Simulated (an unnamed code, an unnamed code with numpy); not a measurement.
# Cu2O (Cuprite): the band gap under zero-point and thermal motion, part 4 of 5

Wanted: the zero-point renormalisation and temperature dependence of the gap of Cu2O (Cuprite). The cell was relaxed beforehand at this level; its volume lies 2.6 % under that of the starting entry.

unnamed code; DFT PBEsol, scalar-relativistic, plane waves, PAW.

So far. Step 7 (Thermal line, sign 1): The run ends at a pressure of 0.84 GPa. Step 8 (Displaced supercell, sign -1): The run ends at a pressure of 0.78 GPa.

The database entry behind the starting cell differs from later determinations by our own check (0.1 to 0.3 % short, probably kX units), so it need not match the best structure at ambient conditions.

## Step 11: Reference at rest, 162 atoms

System of this step: Cu2O (Cuprite). The cell holds 162 atoms: 108 Cu and 54 O. Cell: a = 12.667 Å, b = 12.667 Å, c = 12.667 Å, α = 90.0°, β = 90.0°, γ = 90.0°. It derives from Cu2O, repeated 3×3×3.

Input file input.yaml:

```yaml
crystal:
  lattice:
    - [12.6670583583, 0.0, 0.0]
    - [0.0, 12.6670583583, 0.0]
    - [0.0, 0.0, 12.6670583583]
  atoms:
    - { symbol: Cu, position: [0.0833333333, 0.0833333333, 0.0833333333] }
    - { symbol: Cu, position: [0.4166666667, 0.0833333333, 0.0833333333] }
    - { symbol: Cu, position: [0.75, 0.0833333333, 0.0833333333] }
    - { symbol: Cu, position: [0.0833333333, 0.4166666667, 0.0833333333] }
    - { symbol: Cu, position: [0.4166666667, 0.4166666667, 0.0833333333] }
    - { symbol: Cu, position: [0.75, 0.4166666667, 0.0833333333] }
    - { symbol: Cu, position: [0.0833333333, 0.75, 0.0833333333] }
    - { symbol: Cu, position: [0.4166666667, 0.75, 0.0833333333] }
    - { symbol: Cu, position: [0.75, 0.75, 0.0833333333] }
    - { symbol: Cu, position: [0.0833333333, 0.0833333333, 0.4166666667] }
    - { symbol: Cu, position: [0.4166666667, 0.0833333333, 0.4166666667] }
    - { symbol: Cu, position: [0.75, 0.0833333333, 0.4166666667] }
    - { symbol: Cu, position: [0.0833333333, 0.4166666667, 0.4166666667] }
    - { symbol: Cu, position: [0.4166666667, 0.4166666667, 0.4166666667] }
    - { symbol: Cu, position: [0.75, 0.4166666667, 0.4166666667] }
    - { symbol: Cu, position: [0.0833333333, 0.75, 0.4166666667] }
    - { symbol: Cu, position: [0.4166666667, 0.75, 0.4166666667] }
    - { symbol: Cu, position: [0.75, 0.75, 0.4166666667] }
    - { symbol: Cu, position: [0.0833333333, 0.0833333333, 0.75] }
    - { symbol: Cu, position: [0.4166666667, 0.0833333333, 0.75] }
    - { symbol: Cu, position: [0.75, 0.0833333333, 0.75] }
    - { symbol: Cu, position: [0.0833333333, 0.4166666667, 0.75] }
    - { symbol: Cu, position: [0.4166666667, 0.4166666667, 0.75] }
    - { symbol: Cu, position: [0.75, 0.4166666667, 0.75] }
    - { symbol: Cu, position: [0.0833333333, 0.75, 0.75] }
    - { symbol: Cu, position: [0.4166666667, 0.75, 0.75] }
    - { symbol: Cu, position: [0.75, 0.75, 0.75] }
    - { symbol: Cu, position: [0.0833333333, 0.25, 0.25] }
    - { symbol: Cu, position: [0.4166666667, 0.25, 0.25] }
    - { symbol: Cu, position: [0.75, 0.25, 0.25] }
[... 126 atom lines left out ...]
    - { symbol: O, position: [0.1666666667, 0.5, 0.8333333333] }
    - { symbol: O, position: [0.5, 0.5, 0.8333333333] }
    - { symbol: O, position: [0.8333333333, 0.5, 0.8333333333] }
    - { symbol: O, position: [0.1666666667, 0.8333333333, 0.8333333333] }
    - { symbol: O, position: [0.5, 0.8333333333, 0.8333333333] }
    - { symbol: O, position: [0.8333333333, 0.8333333333, 0.8333333333] }
kpoints:
  mp_grid: { grid: [2, 2, 2] }
hamiltonian:
  xc: pbesol
scf:
  occupations: { method: gaussian, width: 0.01 }
  n_extra_bands: 40
output:
  stress: true
  eigenvalues: true
  eigenstates: { kpoints: [[0.0, 0.0, 0.0], [0.0, 0.0, 0.0]] }
```

Command:

```bash
$ dft run input.yaml --threads 16 --pin off --max-ram 61440MiB --backend cuda --events-out ev --progress --plain --runs-dir out
```

Numbers of over 12 decimals in the logs are rounded to 6 here.

Output:

```text
[...]
Crystal: 162 atoms, lattice volume = 2032.485 Å³
Basis set: ecut = 420 eV, 39607 PW (Γ)
Bands: 1228, of which v1, the nominal top of the filled ones, is band 1188 counted from 1 (1187 counted from 0)
Symmetry: 1296 space group operations
[...]
k-points: 4 of 8
[...]
SCF iter   1: F=—  HF=-741797.772116 eV  |F-HF|=—  |Δ(HF+E_count)|=         —  Δρ=2.01e-2  dr2=5.38e0  ethr=1.77e-3  ⟨swp⟩=6.2  Hψ=19008  notcnv=0  defer=29
[...]
SCF iter   9: F=-741796.488621 eV  HF=-741796.488621 eV  |F-HF|=1.63e-9  |Δ(HF+E_count)|=   1.42e-7  Δρ=6.58e-7  dr2=6.89e-9  ethr=4.21e-12  ⟨swp⟩=7.5  Hψ=16908  notcnv=0
SCF 1 converged in 9 iterations: F = -741796.488621 eV  dr2 = 6.89e-9
[...]
SCF converged after 9 iterations
Free energy (F): -741796.488621 eV
[...]
Internal energy: -741796.488621 eV  (E = F + TS)
E sigma→0 (E₀):  -741796.488621 eV
Fermi energy:    11.579503 eV
[...]
```

Wall time 7 s (1 × NVIDIA GB200 with 16 threads of Arm Neoverse V2, shared host); peak memory 2.1 GiB.

This step gave:

- free energy: -741796.4886 eV
- pressure: 0.02689 GPa
- energy per atom: -4578.9907 eV

From the run's Fermi level; bands 1 to 1188 are filled. Levels at the listed points:

| k1 | k2 | k3 | band 1186 (eV) | band 1187 (eV) | band 1188 (eV) | band 1189 (eV) | band 1190 (eV) | band 1191 (eV) |
| --- | --- | --- | --- | --- | --- | --- | --- | --- |
| 0 | 0 | 0 | -0.2804 | -0.2804 | -0.2804 | 0.2802 | 0.7717 | 0.7717 |
| 0 | 0 | 0 | -0.2804 | -0.2804 | -0.2804 | 0.2802 | 0.7717 | 0.7717 |

The run ends at a pressure of 0.03 GPa.

## Step 12: The gap's renormalisation, supercell 3×3×3

This step: DFT PBEsol, scalar-relativistic, plane waves, PAW (unnamed code with numpy post-processing).

This step gave:

- gap at rest: 0.5607 eV
- atoms: 162
- zero point renormalisation: -29.6 meV
- Fröhlich term left out: -13.9 meV at 0 K: isotropic Froehlich term of the waves longer than the supercell, not in the shifts above

Fixed cell; edges from the mean electrostatic potential; means over the degenerate sets; no Froehlich term for waves longer than the supercell. Renormalisation, by row:

| T (K) | pairs of lines | gap shift (meV) | standard error (meV) | valence edge (meV) | conduction edge (meV) | potential energy (meV/atom) | harmonic value (meV/atom) | pressure change (GPa) |
| --- | --- | --- | --- | --- | --- | --- | --- | --- |
| 0 | 2 | -29.6 | 1.3 | -23.1 | -52.6 | 25.06 | 25.17 | 0.49 |
| 300 | 2 | -88.9 | 4.8 | -108 | -196.9 | 49 | 47.21 | -0.17 |
| 600 | 2 | -171.7 | 8.7 | -182.7 | -354.4 | 92.51 | 81.79 | -0.2 |

## Step 13: Another volume, V/V0 0.985

A slightly different volume, for the modes' and the gap's change with it.

This step: DFT PBEsol, scalar-relativistic, plane waves, PAW (unnamed code).

System of this step: Cu2O (Cuprite). The structure is cubic, space group Pn-3m (No. 224). Conventional cell: a = 4.201 Å, b = 4.201 Å, c = 4.201 Å, α = 90.00°, β = 90.00°, γ = 90.00°. Cu has 2 O at 1.82 Å nearest. Nearest to O lie 4 Cu at 1.82 Å. Farther neighbours and most contacts between anions are not listed.

Input file input.yaml:

```yaml
crystal:
  lattice:
    - [4.2011345748, 0.0, 0.0]
    - [0.0, 4.2011345748, 0.0]
    - [0.0, 0.0, 4.2011345748]
  atoms:
    - { symbol: Cu, position: [0.25, 0.25, 0.25] }
    - { symbol: Cu, position: [0.25, 0.75, 0.75] }
    - { symbol: Cu, position: [0.75, 0.75, 0.25] }
    - { symbol: Cu, position: [0.75, 0.25, 0.75] }
    - { symbol: O, position: [0.0, 0.0, 0.0] }
    - { symbol: O, position: [0.5, 0.5, 0.5] }
kpoints:
  mp_grid: { grid: [9, 9, 9] }
hamiltonian:
  xc: pbesol
scf:
  occupations: { method: fixed }
output:
  forces: true
  stress: true
  eigenvalues: true
```

Output:

```text
[...]
GPU FFT provider: cuFFT
GPU libraries: cuBLAS 13.8.1, cuFFT 12.4.0, cuSOLVER 12.3.2
[...]
Crystal: 6 atoms, lattice volume = 74.148 Å³
Basis set: ecut = 420 eV, 1419 PW (Γ), exchange–correlation on 60×60×60 points (8 copies of the dense FFT grid, shifted against one another)
Bands: 53, of which v1, the nominal top of the filled ones, is band 44 counted from 1 (43 counted from 0)
Symmetry: 48 space group operations
[...]
k-points: 35 of 729
[...]
GPU buffer pool allocated for 27000 grid points (all kernels)
[...]
SCF iter   1: F=—  HF=-27473.987350 eV  |F-HF|=—  |Δ(HF+E_count)|=         —  Δρ=2.03e-2  dr2=2.01e-1  ethr=1.77e-3  ⟨swp⟩=4.9  Hψ=6042  notcnv=0  defer=231
[...]
SCF iter   3: F=—  HF=-27473.940175 eV  |F-HF|=—  |Δ(HF+E_count)|=   1.36e-2  Δρ=4.15e-3  dr2=8.60e-3  ethr=4.20e-5  ⟨swp⟩=2.7  Hψ=3151  notcnv=0  defer=203
automatic band count: iteration 3 solves 52 bands in place of 53: the levels show a gap, and the empty bands left out lie too high to hold charge; the band table lists the bands solved (type scf.n_extra_bands for more)
SCF iter   4: F=—  HF=-27473.939069 eV  |F-HF|=—  |Δ(HF+E_count)|=   1.11e-3  Δρ=1.45e-3  dr2=1.35e-3  ethr=9.77e-6  ⟨swp⟩=2.3  Hψ=2287  notcnv=0  defer=205
[...]
SCF iter   8: F=-27473.938874 eV  HF=-27473.938874 eV  |F-HF|=3.64e-9  |Δ(HF+E_count)|=   4.97e-9  Δρ=4.61e-6  dr2=1.37e-8  ethr=1.14e-10  ⟨swp⟩=7.9  Hψ=8360  notcnv=0
SCF 1 converged in 8 iterations: F = -27473.938874 eV  dr2 = 1.37e-8
[...]
SCF converged after 8 iterations
Free energy (F): -27473.938874 eV
[...]
Internal energy: -27473.938874 eV  (E = F + TS)
E sigma→0 (E₀):  -27473.938874 eV
Fermi energy:    11.570789 eV
[...]
--- Stress (GPa, compression-positive) ---
        2.043407       0.000000       0.000000
        0.000000       2.043407       0.000000
        0.000000       0.000000       2.043407
  P = ⅓ Tr σ = 2.0434 GPa (20.434 kbar)
--- Band table (eV; the first three rows and the last of 35) ---
  k-point 0: bands = [... 40 lower, 9.9217, 11.5708, 11.5708, 11.5708, 12.1685, 12.5699, 12.5699, 19.6888, ... 4 higher]
  k-point 1: bands = [... 40 lower, 9.9081, 10.9890, 11.5377, 11.5377, 12.2774, 12.7891, 13.1963, 19.3886, ... 4 higher]
  k-point 2: bands = [... 40 lower, 9.8962, 10.2299, 11.4415, 11.4415, 12.5923, 13.3646, 13.9902, 18.8929, ... 4 higher]
  k-point 34: bands = [... 40 lower, 10.5427, 10.8446, 10.9338, 10.9338, 13.9042, 13.9683, 13.9683, 16.3067, ... 4 higher]
```

Wall time 1.6 s (1 × NVIDIA GB200 with 16 threads); peak memory 1 GiB; 3.5 s of CPU time.

Numbers from this step:

| Item | Value |
| --- | --- |
| free energy | -27473.9389 eV |
| pressure | 2.043 GPa |
| energy per atom | -4578.9898 eV |
| volume per atom | 12.36 Å³ |
| gap on the ground-state mesh | 0.5977 eV |
| direct gap on the ground-state mesh | 0.5977 eV |

At this level the gap is 0.60 eV on the k-mesh of the self-consistent run, which can miss the band edges.

## Step 14: Band edges at this volume, V/V0 0.985

Changes to input.yaml since step 13:

```diff
@@ -17,6 +17,12 @@
 scf:
-  occupations: { method: fixed }
+  occupations: { method: gaussian, width: 0.01 }
+  n_extra_bands: 12
 output:
-  forces: true
-  stress: true
   eigenvalues: true
+  eigenstates: { kpoints: [[0.0, 0.0, 0.0], [0.0, 0.0, 0.0]] }
+checkpoint:
+  read: start.run
+  write: ck
+  compress: false
+  write_wavefunctions: false
+  write_every: 100000
```

Output:

```text
[...]
GPU FFT provider: cuFFT
GPU libraries: cuBLAS 13.8.1, cuFFT 12.4.0, cuSOLVER 12.3.2
[...]
Crystal: 6 atoms, lattice volume = 74.148 Å³
Basis set: ecut = 420 eV, 1419 PW (Γ)
Bands: 56, of which v1, the nominal top of the filled ones, is band 44 counted from 1 (43 counted from 0)
Symmetry: 48 space group operations
[...]
k-points: 35 of 729
[...]
GPU buffer pool allocated for 27000 grid points (all kernels)
[...]
SCF iter   2: F=-27473.938878 eV  HF=-27473.938878 eV  |F-HF|=3.66e-9  |Δ(HF+E_count)|=   3.17e-8  Δρ=4.50e-6  dr2=6.93e-9  ethr=1.63e-11  ⟨swp⟩=4.6  Hψ=5856  notcnv=0
SCF 1 converged in 2 iterations: F = -27473.938878 eV  dr2 = 6.93e-9
[...]
SCF converged after 2 iterations
Free energy (F): -27473.938878 eV
[...]
Internal energy: -27473.938878 eV  (E = F + TS)
E sigma→0 (E₀):  -27473.938878 eV
Fermi energy:    11.869663 eV
[...]
--- Band table (eV; the first three rows and the last of 35) ---
  k-point 0: bands = [... 40 lower, 9.9216, 11.5707, 11.5707, 11.5707, 12.1684, 12.5699, 12.5699, 19.6888, ... 8 higher]
  k-point 1: bands = [... 40 lower, 9.9080, 10.9890, 11.5376, 11.5376, 12.2774, 12.7891, 13.1963, 19.3886, ... 8 higher]
  k-point 2: bands = [... 40 lower, 9.8961, 10.2298, 11.4414, 11.4414, 12.5923, 13.3646, 13.9902, 18.8929, ... 8 higher]
  k-point 34: bands = [... 40 lower, 10.5426, 10.8446, 10.9338, 10.9338, 13.9042, 13.9683, 13.9683, 16.3067, ... 8 higher]
```

It took 2.8 s on 1 × NVIDIA GB200 with 16 threads; peak memory 1.1 GiB.

From the run's Fermi level; bands 1 to 44 are filled. Levels at the listed points:

| k1 | k2 | k3 | band 42 (eV) | band 43 (eV) | band 44 (eV) | band 45 (eV) | band 46 (eV) | band 47 (eV) |
| --- | --- | --- | --- | --- | --- | --- | --- | --- |
| 0 | 0 | 0 | -0.2989 | -0.2989 | -0.2989 | 0.2987 | 0.7002 | 0.7002 |
| 0 | 0 | 0 | -0.2989 | -0.2989 | -0.2989 | 0.2987 | 0.7002 | 0.7002 |

## Step 15: Phonons, k-mesh 9×9×9, q mesh 3×3×3 (run 2)

input.yaml, the sections that differ from step 14:

```yaml
scf:
  occupations: { method: fixed }
output:
  eigenvalues: true
phonons:
  method: dfpt
  qmesh: [3, 3, 3]
  temperatures: { t_max: 1000, t_step: 50 }
  qpath:
    path:
      - [[0.0, 0.0, 0.0], [0.0, 0.5, 0.0], [0.5, 0.5, 0.0], [0.0, 0.0, 0.0], [0.5, 0.5, 0.5], [0.0, 0.5, 0.0]]
      - [[0.5, 0.5, 0.0], [0.5, 0.5, 0.5]]
    npoints: 10
# crystal, kpoints, hamiltonian: as in step 14
# checkpoint: removed
```

Output:

```text
[...]
Crystal: 6 atoms, lattice volume = 74.148 Å³
Basis set: ecut = 420 eV, 1419 PW (Γ), exchange–correlation on 60×60×60 points (8 copies of the dense FFT grid, shifted against one another)
Bands: 53, of which v1, the nominal top of the filled ones, is band 44 counted from 1 (43 counted from 0)
Symmetry: 48 space group operations
k-points: 35 of 729
[...]
optical modes at Γ + LO–TO along q̂ = [0.0000, 1.0000, 0.0000]:
      ω (cm⁻¹)  modes    IR ((D/Å)²/amu)
[...]
optical modes at Γ + LO–TO along q̂ = [0.0000, 0.0000, 1.0000]:
      ω (cm⁻¹)  modes    IR ((D/Å)²/amu)
[...]
368.70      1             0.0000
        545.62      3             0.0000
        668.27      2            18.5646
        688.10      1             9.3141
--- Phonons (arbitrary-q DFPT): 4 irreducible q on the 3×3×3 mesh ---
[...]
interpolated dispersion: 63 rows × 18 modes
[...]
[key lines of the parts left out:]
SCF converged after 12 iterations
```

It took 15 s on 1 × NVIDIA GB200 with 16 threads; peak memory 2.6 GiB.

## Step 16: Another volume, V/V0 1.015

A slightly different volume, for the modes' and the gap's change with it.

The cell differs from the one that the last finished run ended in (a 4.201 → 4.243 Å, b 4.201 → 4.243 Å, c 4.201 → 4.243 Å).

Input file input.yaml:

```yaml
crystal:
  lattice:
    - [4.2433598622, 0.0, 0.0]
    - [0.0, 4.2433598622, 0.0]
    - [0.0, 0.0, 4.2433598622]
  atoms:
    - { symbol: Cu, position: [0.25, 0.25, 0.25] }
    - { symbol: Cu, position: [0.25, 0.75, 0.75] }
    - { symbol: Cu, position: [0.75, 0.75, 0.25] }
    - { symbol: Cu, position: [0.75, 0.25, 0.75] }
    - { symbol: O, position: [0.0, 0.0, 0.0] }
    - { symbol: O, position: [0.5, 0.5, 0.5] }
kpoints:
  mp_grid: { grid: [9, 9, 9] }
hamiltonian:
  xc: pbesol
scf:
  occupations: { method: fixed }
output:
  forces: true
  stress: true
  eigenvalues: true
```

Output:

```text
[...]
GPU FFT provider: cuFFT
GPU libraries: cuBLAS 13.8.1, cuFFT 12.4.0, cuSOLVER 12.3.2
[...]
Crystal: 6 atoms, lattice volume = 76.406 Å³
Basis set: ecut = 420 eV, 1503 PW (Γ), exchange–correlation on 60×60×60 points (8 copies of the dense FFT grid, shifted against one another)
[...]
k-point 0: bands = [... 40 lower, 9.4565, 11.0326, 11.0326, 11.0326, 11.5579, 12.1391, 12.1391, 18.9694, ... 4 higher]
  k-point 1: bands = [... 40 lower, 9.4437, 10.5016, 11.0010, 11.0010, 11.6663, 12.3482, 12.7091, 18.6824, ... 4 higher]
  k-point 2: bands = [... 40 lower, 9.4330, 9.7744, 10.9092, 10.9092, 11.9797, 12.9020, 13.4525, 18.3030, ... 4 higher]
  k-point 34: bands = [... 40 lower, 10.0335, 10.3396, 10.4236, 10.4236, 13.3974, 13.4741, 13.4741, 15.6719, ... 4 higher]
[key lines of the parts left out:]
SCF converged after 8 iterations
Free energy (F): -27473.939153 eV
Fermi energy:    11.032623 eV
P = ⅓ Tr σ = -1.8861 GPa (-18.861 kbar)
```

The job ended after 1.6 s (1 × NVIDIA GB200 with 16 threads; peak memory 1.1 GiB).

Numbers from this step:

```
free energy                         : -27473.9392 eV
pressure                            : -1.886 GPa
energy per atom                     : -4578.9899 eV
volume per atom                     : 12.73 Å³
gap on the ground-state mesh        : 0.5253 eV
direct gap on the ground-state mesh : 0.5253 eV
```

Between step 13 and this run (V/V0 1.015) the value for the gap on the ground-state mesh moves from 0.598 eV to 0.525 eV.

[end of part 4 of 5]

[Launcher and loader lines and one remark on files are left out of these logs.]

[Logs are printed without paths, hosts, clocks, repeated set-up lines and the standing remarks that a program may print on its own settings, such as how far it seeks lower states.]

[Hosts, paths, dates, database ids (printed as entryN), source tags and the programs' standing remarks are cut or masked in the printed files.]
